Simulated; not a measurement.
# Charge state +1 of V_N in GaN (P6_3mc), part 2 of 2

How does the lattice of GaN (P6_3mc) respond to V_N at charge +1, and which states lie at the filling edge? The model is a cell of 72 host atoms with 1 N taken out.

Plane-wave PAW DFT, r2SCAN; relaxation and single points of a defect supercell at fixed charge in a uniform background.

So far: The starting structure; Relaxation, r2SCAN.

### Step 2. Relaxation, r2SCAN (continued)

Level of this step: plane-wave PAW DFT, r2SCAN; relaxation of all atoms of a defect supercell at fixed charge in a uniform background; PAW set soft_1.

Relaxation path:

| step | energy less that of the first step (eV) | largest force component (eV/Å) |
| --- | --- | --- |
| 1 | 0.0000 | 1.6920 |
| 2 | -1.5529 | 0.7993 |
| 3 | -2.0407 | 0.0883 |
| 4 | -2.0414 | 0.0396 |
| 5 | -2.0436 | 0.0250 |
| 6 | -2.0439 | 0.0146 |

The atoms that moved most (Å, from the sites as typed, ahead of the random displacement, the mean shift of all atoms taken out):

| atom | dx | dy | dz | length |
| --- | --- | --- | --- | --- |
| Ga33 | -0.002 | 0.001 | -0.028 | 0.028 |
| N59 | -0.004 | -0.003 | 0.025 | 0.025 |
| N28 | 0.000 | 0.005 | 0.024 | 0.024 |
| Ga57 | 0.018 | 0.012 | 0.008 | 0.023 |
| Ga26 | -0.001 | -0.021 | 0.008 | 0.023 |
| N39 | 0.011 | -0.006 | -0.014 | 0.019 |
| N35 | 0.004 | -0.002 | 0.017 | 0.017 |
| N32 | 0.000 | 0.012 | -0.012 | 0.017 |

The largest force component ends at 0.0146 eV/Å, within the tolerance of 0.02 eV/Å. The energy fell by 2.04 eV, counted from the randomly displaced start.

The atoms nearest to the centre after the run:

| atom | distance (Å) |
| --- | --- |
| Ga34 | 1.946 |
| Ga26 | 1.965 |
| Ga57 | 1.970 |
| Ga33 | 1.984 |
| N39 | 3.156 |
| N32 | 3.156 |
| N28 | 3.157 |
| N59 | 3.158 |
| N63 | 3.161 |
| N35 | 3.164 |
| N27 | 3.169 |
| N11 | 3.169 |
| N3 | 3.171 |
| N58 | 3.171 |
| N42 | 3.173 |
| N66 | 3.177 |

### Step 3. Single point on the relaxed structure

Defect states can disperse in a cell of this size, so the energy is taken again at a 2×2×2 shifted mesh, on the relaxed structure. This run also reports how far each state near the gap is spread.

The sampling is now a 2×2×2 shifted mesh.

Input file qp1.point/input.yaml:

```yaml
crystal:
  checkpoint: "../qp1.relax.run"
  host: checkpoint
total_charge: 1
basis:
  ecutwfc: 500
  xc_grid: 2
hamiltonian:
  xc: r2scan
  pseudopotentials: { kind: paw, paw: { folder: soft_1 } }
kpoints:
  mp_grid: { grid: [2, 2, 2], shift: [0.5, 0.5, 0.5] }
scf:
  occupations: { method: fermi_dirac, width: 0.01 }
  max_iter: 100
output:
  forces: true
  eigenvalues: true
  charged_corrections:
    epsilon: [5.83, 5.83, 6.02]
    static_epsilon: [10.1, 10.1, 11.19]
    defect_position: [0.555556, 0.444444, 0.437947]
  eigenstates: { localisation: true }
  populations: true
  band_densities: [{ bands: [v1, v1] }, { bands: [c1, c1] }]
  write_density: true
  write_potential: true
  volumetric_format: npy
checkpoint:
  read: "../qp1.relax.run"
  write: "../qp1.point.run"
  compress: false
  write_wavefunctions: false
  write_every: 100000
```

Launch:

```sh
$ dft run input.yaml --threads 8 --pin off --max-ram 15073MiB --backend cpu --events-out ev --progress --plain --runs-dir out
```

Numbers of over 12 decimals in the logs are rounded to 6 here.

The program printed:

```text
[...]
crystal.checkpoint: the structure is that of <dir>, a `relax` run, at its step 6: its result, under r2scan at a charge of 1 e; 71 atoms read, 0 with a starting moment; crystal.structure_sha256 for this input is
[...]
Crystal: 71 atoms, lattice volume = 818.845 Å³
Basis set: ecut = 500 eV, 20899 PW (Γ), exchange–correlation on 144×144×160 points (8 copies of the dense FFT grid, shifted against one another)
Bands: 392, of which v1, the nominal top of the filled ones, is band 321 counted from 1 (320 counted from 0)
Symmetry: 1 space group operations
[...]
k-points: 4 of 8 (time reversal used)
[...]
Stability of the state it starts from, as read at its close in the unpolarized treatment: not read negative (Ritz values of 1 − χ₀K, real part plus size of imaginary part, from 1.2 to 1.5, by its mixing steps under no symmetry)
[...]
SCF iter   8: F=-149972.956387 eV  HF=-149972.956387 eV  |F-HF|=1.17e-8  |Δ(HF+E_count)|=   5.74e-8  Δρ=1.74e-6  dr2=2.65e-8  dr2_τ=2.78e-9  ethr=1.56e-11  ⟨swp⟩=6.5  Hψ=8006  notcnv=0
SCF 1 converged in 8 iterations: F = -149972.956387 eV  dr2 = 2.65e-8
[...]
SCF converged after 8 iterations
Free energy (F): -149972.956387 eV
[...]
Internal energy: -149972.956387 eV  (E = F + TS)
E sigma→0 (E₀):  -149972.956387 eV
Fermi energy:    10.774759 eV
[...]
--- Forces (eV/Å), atoms counted from 1 ---
  atom   1  Ga    -0.00798759     0.00971066    -0.06041360
  atom   2  Ga    -0.04247128     0.03202021     0.02708973
  [... 23 atoms left out ...]
  atom  26  Ga     0.01195031     0.01475138     0.00278050
  [... 1 atom left out ...]
  atom  28  N     -0.00706446     0.01048766    -0.01558401
  [... 3 atoms left out ...]
  atom  32  N      0.00926263    -0.02643617     0.01855690
  atom  33  Ga     0.01722985    -0.00474563    -0.05988404
  atom  34  Ga    -0.04844107     0.02225923     0.03781184
  atom  35  N     -0.00150293    -0.00445525     0.03187218
  [... 3 atoms left out ...]
  atom  39  N      0.00079789     0.00398485    -0.02333688
  [... 17 atoms left out ...]
  atom  57  Ga     0.00462804    -0.02466371     0.00285630
  [... 1 atom left out ...]
  atom  59  N     -0.01710496    -0.00079401    -0.02160457
  [... 3 atoms left out ...]
  atom  63  N      0.02335771     0.00717519     0.00461168
  [... 8 atoms left out ...]
  max |Σ_I F_I| component: 8.02e-3 eV/Å
[...]
F Makov-Payne    = n/a  (the rows are of the electrons' constant alone; dft place-levels tells what screens the charge)
[...]
--- Band table (eV) ---
[...]
[... further k-points left out ...]
--- Löwdin populations: 71 sites ---
  site symbol       q [e]
     0     Ga     12.1371
     1     Ga     12.1380
  [... 23 atoms left out ...]
    25     Ga     12.2972
  [... 1 atom left out ...]
    27      N      5.8006
  [... 3 atoms left out ...]
    31      N      5.8008
    32     Ga     12.2825
    33     Ga     12.3109
    34      N      5.8010
  [... 3 atoms left out ...]
    38      N      5.8004
  [... 17 atoms left out ...]
    56     Ga     12.2977
  [... 1 atom left out ...]
    58      N      5.8006
  [... 3 atoms left out ...]
    62      N      5.8007
  [... 8 atoms left out ...]
  spilling = 0.001698 (of n_electrons = 642.000000)
--- Band densities, each state counted as filled ---
  window                                       electrons  max residual (eV)  cut levels
  bands: [v1, v1]                               2.000000             2.3e-9           0
  bands: [c1, c1]                               2.000000             2.1e-4           0
```

Elapsed: 84 s, on 8 threads of Arm Neoverse V2, shared host; peak memory 7.2 GiB.

Reading the cycles: dr2 is the Hartree energy of the density residual (eV), the measure of convergence; HF is the Harris–Foulkes estimate of the energy, which meets the free energy F at convergence.

Under r2SCAN at a 2×2×2 shifted mesh the largest force component on this structure is 0.07 eV/Å.

From eigenstates.tsv, first k-point; energies on the run's zero. The participation number counts the atoms that a state is spread over, of 71; bands count from 0.

| spin | band | energy (eV) | occupation | participation | largest share on | share |
| --- | --- | --- | --- | --- | --- | --- |
| both | 315 | 8.703 | 2.00 | 41.1 | N38 | 0.05 |
| both | 316 | 8.726 | 2.00 | 42.0 | N62 | 0.05 |
| both | 317 | 8.792 | 2.00 | 39.9 | N43 | 0.04 |
| both | 318 | 8.973 | 2.00 | 42.6 | N54 | 0.04 |
| both | 319 | 9.028 | 2.00 | 41.2 | N23 | 0.04 |
| both | 320 | 9.283 | 2.00 | 18.2 | Ga34 | 0.11 |
| both | 321 | 12.266 | 0.00 | 11.3 | Ga57 | 0.20 |
| both | 322 | 12.579 | 0.00 | 10.5 | Ga33 | 0.26 |
| both | 323 | 12.636 | 0.00 | 10.2 | Ga34 | 0.25 |
| both | 324 | 13.544 | 0.00 | 64.0 | Ga57 | 0.04 |
| both | 325 | 14.187 | 0.00 | 60.6 | N47 | 0.03 |

Under r2SCAN at the first k-point of a 2×2×2 shifted mesh, the highest filled state is spread over 18 of 71 atoms, and the lowest empty one, 2.98 eV above it, is spread over 11 of 71 atoms.

Valence electrons by atom (Löwdin), nearest atoms first, with the excess over far atoms of the same element, which can also hold differences between inequivalent host sites (the log counts sites from 0):

| atom | distance from the centre (Å) | electrons | excess |
| --- | --- | --- | --- |
| Ga34 | 1.95 | 12.311 | 0.172 |
| Ga26 | 1.97 | 12.297 | 0.158 |
| Ga57 | 1.97 | 12.298 | 0.158 |
| Ga33 | 1.98 | 12.283 | 0.143 |
| N39 | 3.16 | 5.800 | -0.011 |
| N32 | 3.16 | 5.801 | -0.011 |
| N28 | 3.16 | 5.801 | -0.011 |
| N59 | 3.16 | 5.801 | -0.011 |

Smooth density of the highest filled band in the ac plane at fractional y = 0.444, through the centre, with atoms of Ga and N within 0.45 Å of it.

Ten steps, logarithmic in the rise over the least value, from '0' (0.00 × 1e-2 Å⁻³) to '9' (4.09 × 1e-2 Å⁻³), each cell a mean:
```
311367775311256564211367775
311368885311367775211478885
201256654200245443101246654
000123321000011111000112222
100012200110002110001111111
232126642332124422222125631
454214533454332333443214533
554200113555432234554200013
343100002444211112343200002
111000001222344443321100000
111110011135677777642011001
333443243257899998864243244
534678786258999999874478787
534689896257999999864489897
323466564146899998753355565
111221132025789998641122122
110001111113577776420011100
232025631332247853232225631
454203532455316843454213432
554200013455445544553100013
343100012333234433332100002
111000001221012221011100000
000011100110001110000001111
211234432110122222110133433
```
Columns run along a (9.5 Å), rows up along c (10.4 Å). Atoms in or near the plane, at fractional coordinates: Ga at (0.22, 0.25), N at (0.22, 0.44), Ga at (0.22, 0.75), N at (0.22, 0.94), Ga at (0.56, 0.25), Ga at (0.56, 0.75), N at (0.56, 0.94), Ga at (0.89, 0.25), N at (0.89, 0.44), Ga at (0.89, 0.75), N at (0.89, 0.94).

Smooth density of the lowest empty band in the ac plane at fractional y = 0.444, through the centre, with atoms of Ga and N within 0.45 Å of it.

Values in units of 1e-2 Å⁻³, 13 rows by 16 columns, each cell a mean:
```
 0.0  0.0  0.1  0.7  0.6  0.0  0.0  0.1  0.5  0.6  0.1  0.0  0.0  0.5  1.0  0.2
 0.0  0.0  0.1  0.3  0.2  0.0  0.0  0.0  0.1  0.2  0.0  0.1  0.0  0.2  0.5  0.1
 0.1  0.1  0.1  0.0  0.1  0.2  0.1  0.1  0.0  0.0  0.1  0.1  0.2  0.2  0.0  0.1
 0.0  0.0  0.0 -0.1  0.1  0.1  0.1  0.0  0.0  0.0  0.0  0.1  0.1  0.1  0.0  0.1
 0.0  0.0  0.0  0.1  0.0  0.0  0.1  0.1  0.2  0.2  0.1  0.1  0.0  0.0  0.1  0.0
 0.2  0.2  0.1  0.0  0.0  0.3  1.0  1.4  1.0  1.0  1.5  1.3  0.4  0.0  0.0  0.1
 0.5  0.5  0.3  1.3  1.3  0.4  2.2  2.5  1.1  1.1  3.1  3.4  0.8  1.2  1.5  0.5
 0.5  0.4  0.6  1.6  2.1  0.2  1.3  1.7  1.0  1.0  2.1  2.1  0.4  2.1  2.1  0.8
 0.2  0.2  0.2  0.1  0.1  0.2  0.7  2.1  3.8  3.9  2.5  0.9  0.2  0.1  0.1  0.2
 0.1  0.1  0.1  0.0  0.0  0.1  0.2  1.0  0.6  0.3  1.2  0.2  0.1  0.0  0.0  0.1
 0.0  0.0  0.0  0.1  0.1  0.0  0.1  0.1  0.3  0.3  0.1  0.1  0.0  0.1  0.1  0.0
 0.0  0.0  0.0  0.1  0.1  0.1  0.1  0.1  0.1  0.1  0.1  0.1  0.1  0.1  0.1  0.1
 0.1  0.1  0.0  0.1  0.1  0.1  0.1  0.0  0.0  0.0  0.0  0.1  0.1  0.1  0.1  0.1
```
Columns run along a (9.5 Å), rows up along c (10.4 Å). Atoms in or near the plane, at fractional coordinates: Ga at (0.22, 0.25), N at (0.22, 0.44), Ga at (0.22, 0.75), N at (0.22, 0.94), Ga at (0.56, 0.25), Ga at (0.56, 0.75), N at (0.56, 0.94), Ga at (0.89, 0.25), N at (0.89, 0.44), Ga at (0.89, 0.75), N at (0.89, 0.94).

Valence density in the ac plane at fractional y = 0.444, through the centre, with atoms of Ga and N within 0.45 Å of it. It is the smooth field of the valence electrons, not physical close to the nuclei.

Ten steps, logarithmic in the rise over the least value, from '0' (0 e/Å³) to '9' (30 e/Å³), each cell a mean:
```
111134542111134542111134542
100135542100135542100135542
000124431000124431000124431
000012221000012221000012221
000024531000024531000024531
101148972101148972100148972
111137862111137852111137862
111112321111112221111112321
011000000011000000011000000
000000000000000000000000000
000000000000000000000000000
111112221111000000011112221
111134542111000000011134542
100135542100000000000135542
000124431000000000000124431
000012221000001100000012221
000024531000024531000024531
101148972101148972111148972
111137862111137862111137862
111112321111112321111112321
011000000011000000011000000
000000000000000000000000000
000000000000000000000000000
111112221111112221111112221
```
Columns run along a (9.5 Å), rows up along c (10.4 Å). Atoms in or near the plane, at fractional coordinates: Ga at (0.22, 0.25), N at (0.22, 0.44), Ga at (0.22, 0.75), N at (0.22, 0.94), Ga at (0.56, 0.25), Ga at (0.56, 0.75), N at (0.56, 0.94), Ga at (0.89, 0.25), N at (0.89, 0.44), Ga at (0.89, 0.75), N at (0.89, 0.94).

From the caveats of place-levels on the r2SCAN run of this state at a 2×2×2 shifted mesh, each cut to its opening words:

- charge +1: it parts from the run at its places by a charge that spreads by about 1.9 Å along one vector (1.4 Å or more is wide), by its potential at epsilon [5.83, 5.83, [...]

### Step 4. Results

| Quantity | Value |
| --- | --- |
| charge | +1 |
| total moment | none, the run has no spin polarisation |
| energy gained in the first finished relaxation of this state as set up | 2.04 eV, from the randomly displaced start |
| largest displacement from the ideal sites | 0.03 Å |
| atoms nearest to the centre | Ga 1.95, Ga 1.97, Ga 1.97, Ga 1.98, N 3.16, N 3.16, N 3.16, N 3.16, N 3.16, N 3.16, N 3.17, N 3.17, N 3.17, N 3.17 Å |
| highest filled state at the first k-point | spread over 18 of 71 atoms |
| lowest empty state at the first k-point | 2.98 eV above it, spread over 11 of 71 atoms |

**Reading.** At charge +1 the cell relaxes by 2.04 eV from its start (a figure that depends in part on that start) in its first finished relaxation; after the last one (r2SCAN) atoms stand up to 0.03 Å from the ideal sites; at the first k-point the highest filled state is spread over 18 of 71 atoms and the lowest empty one lies 2.98 eV above it. place-levels (r2SCAN) holds charge +1 at 0 μB, and puts (+2/+1) at -0.18 eV and (+1/0) at 2.45 eV above the valence top, with a gap of 2.35 eV. The energy fell by 2.044 eV from the randomly displaced start; against the sites as typed, Ga33 ends farthest off, by 0.03 Å, once the mean shift is taken out. Against a neutral run at the same places, place-levels reads the difference in charge as wide (1.86 Å where it is widest against the cell, wide from 1.43 Å); the carrier so read can be that of either run. What this leaves open: r2SCAN makes the gap too small and tends to spread out bound carriers.

[Logs are printed without paths, hosts, clocks, repeated set-up lines and the standing remarks that a program may print on its own settings, such as how far it seeks lower states.]

[Hosts, paths, dates, database ids (printed as entryN), source tags and the programs' standing remarks are cut or masked in the printed files.]

[A defect's name tells the site on which it was built; relaxed atoms can leave that site.]

[For some hosts the program warned that the k-mesh of the response run may be too coarse for force constants and the static dielectric constant; such warnings are not shown here.]
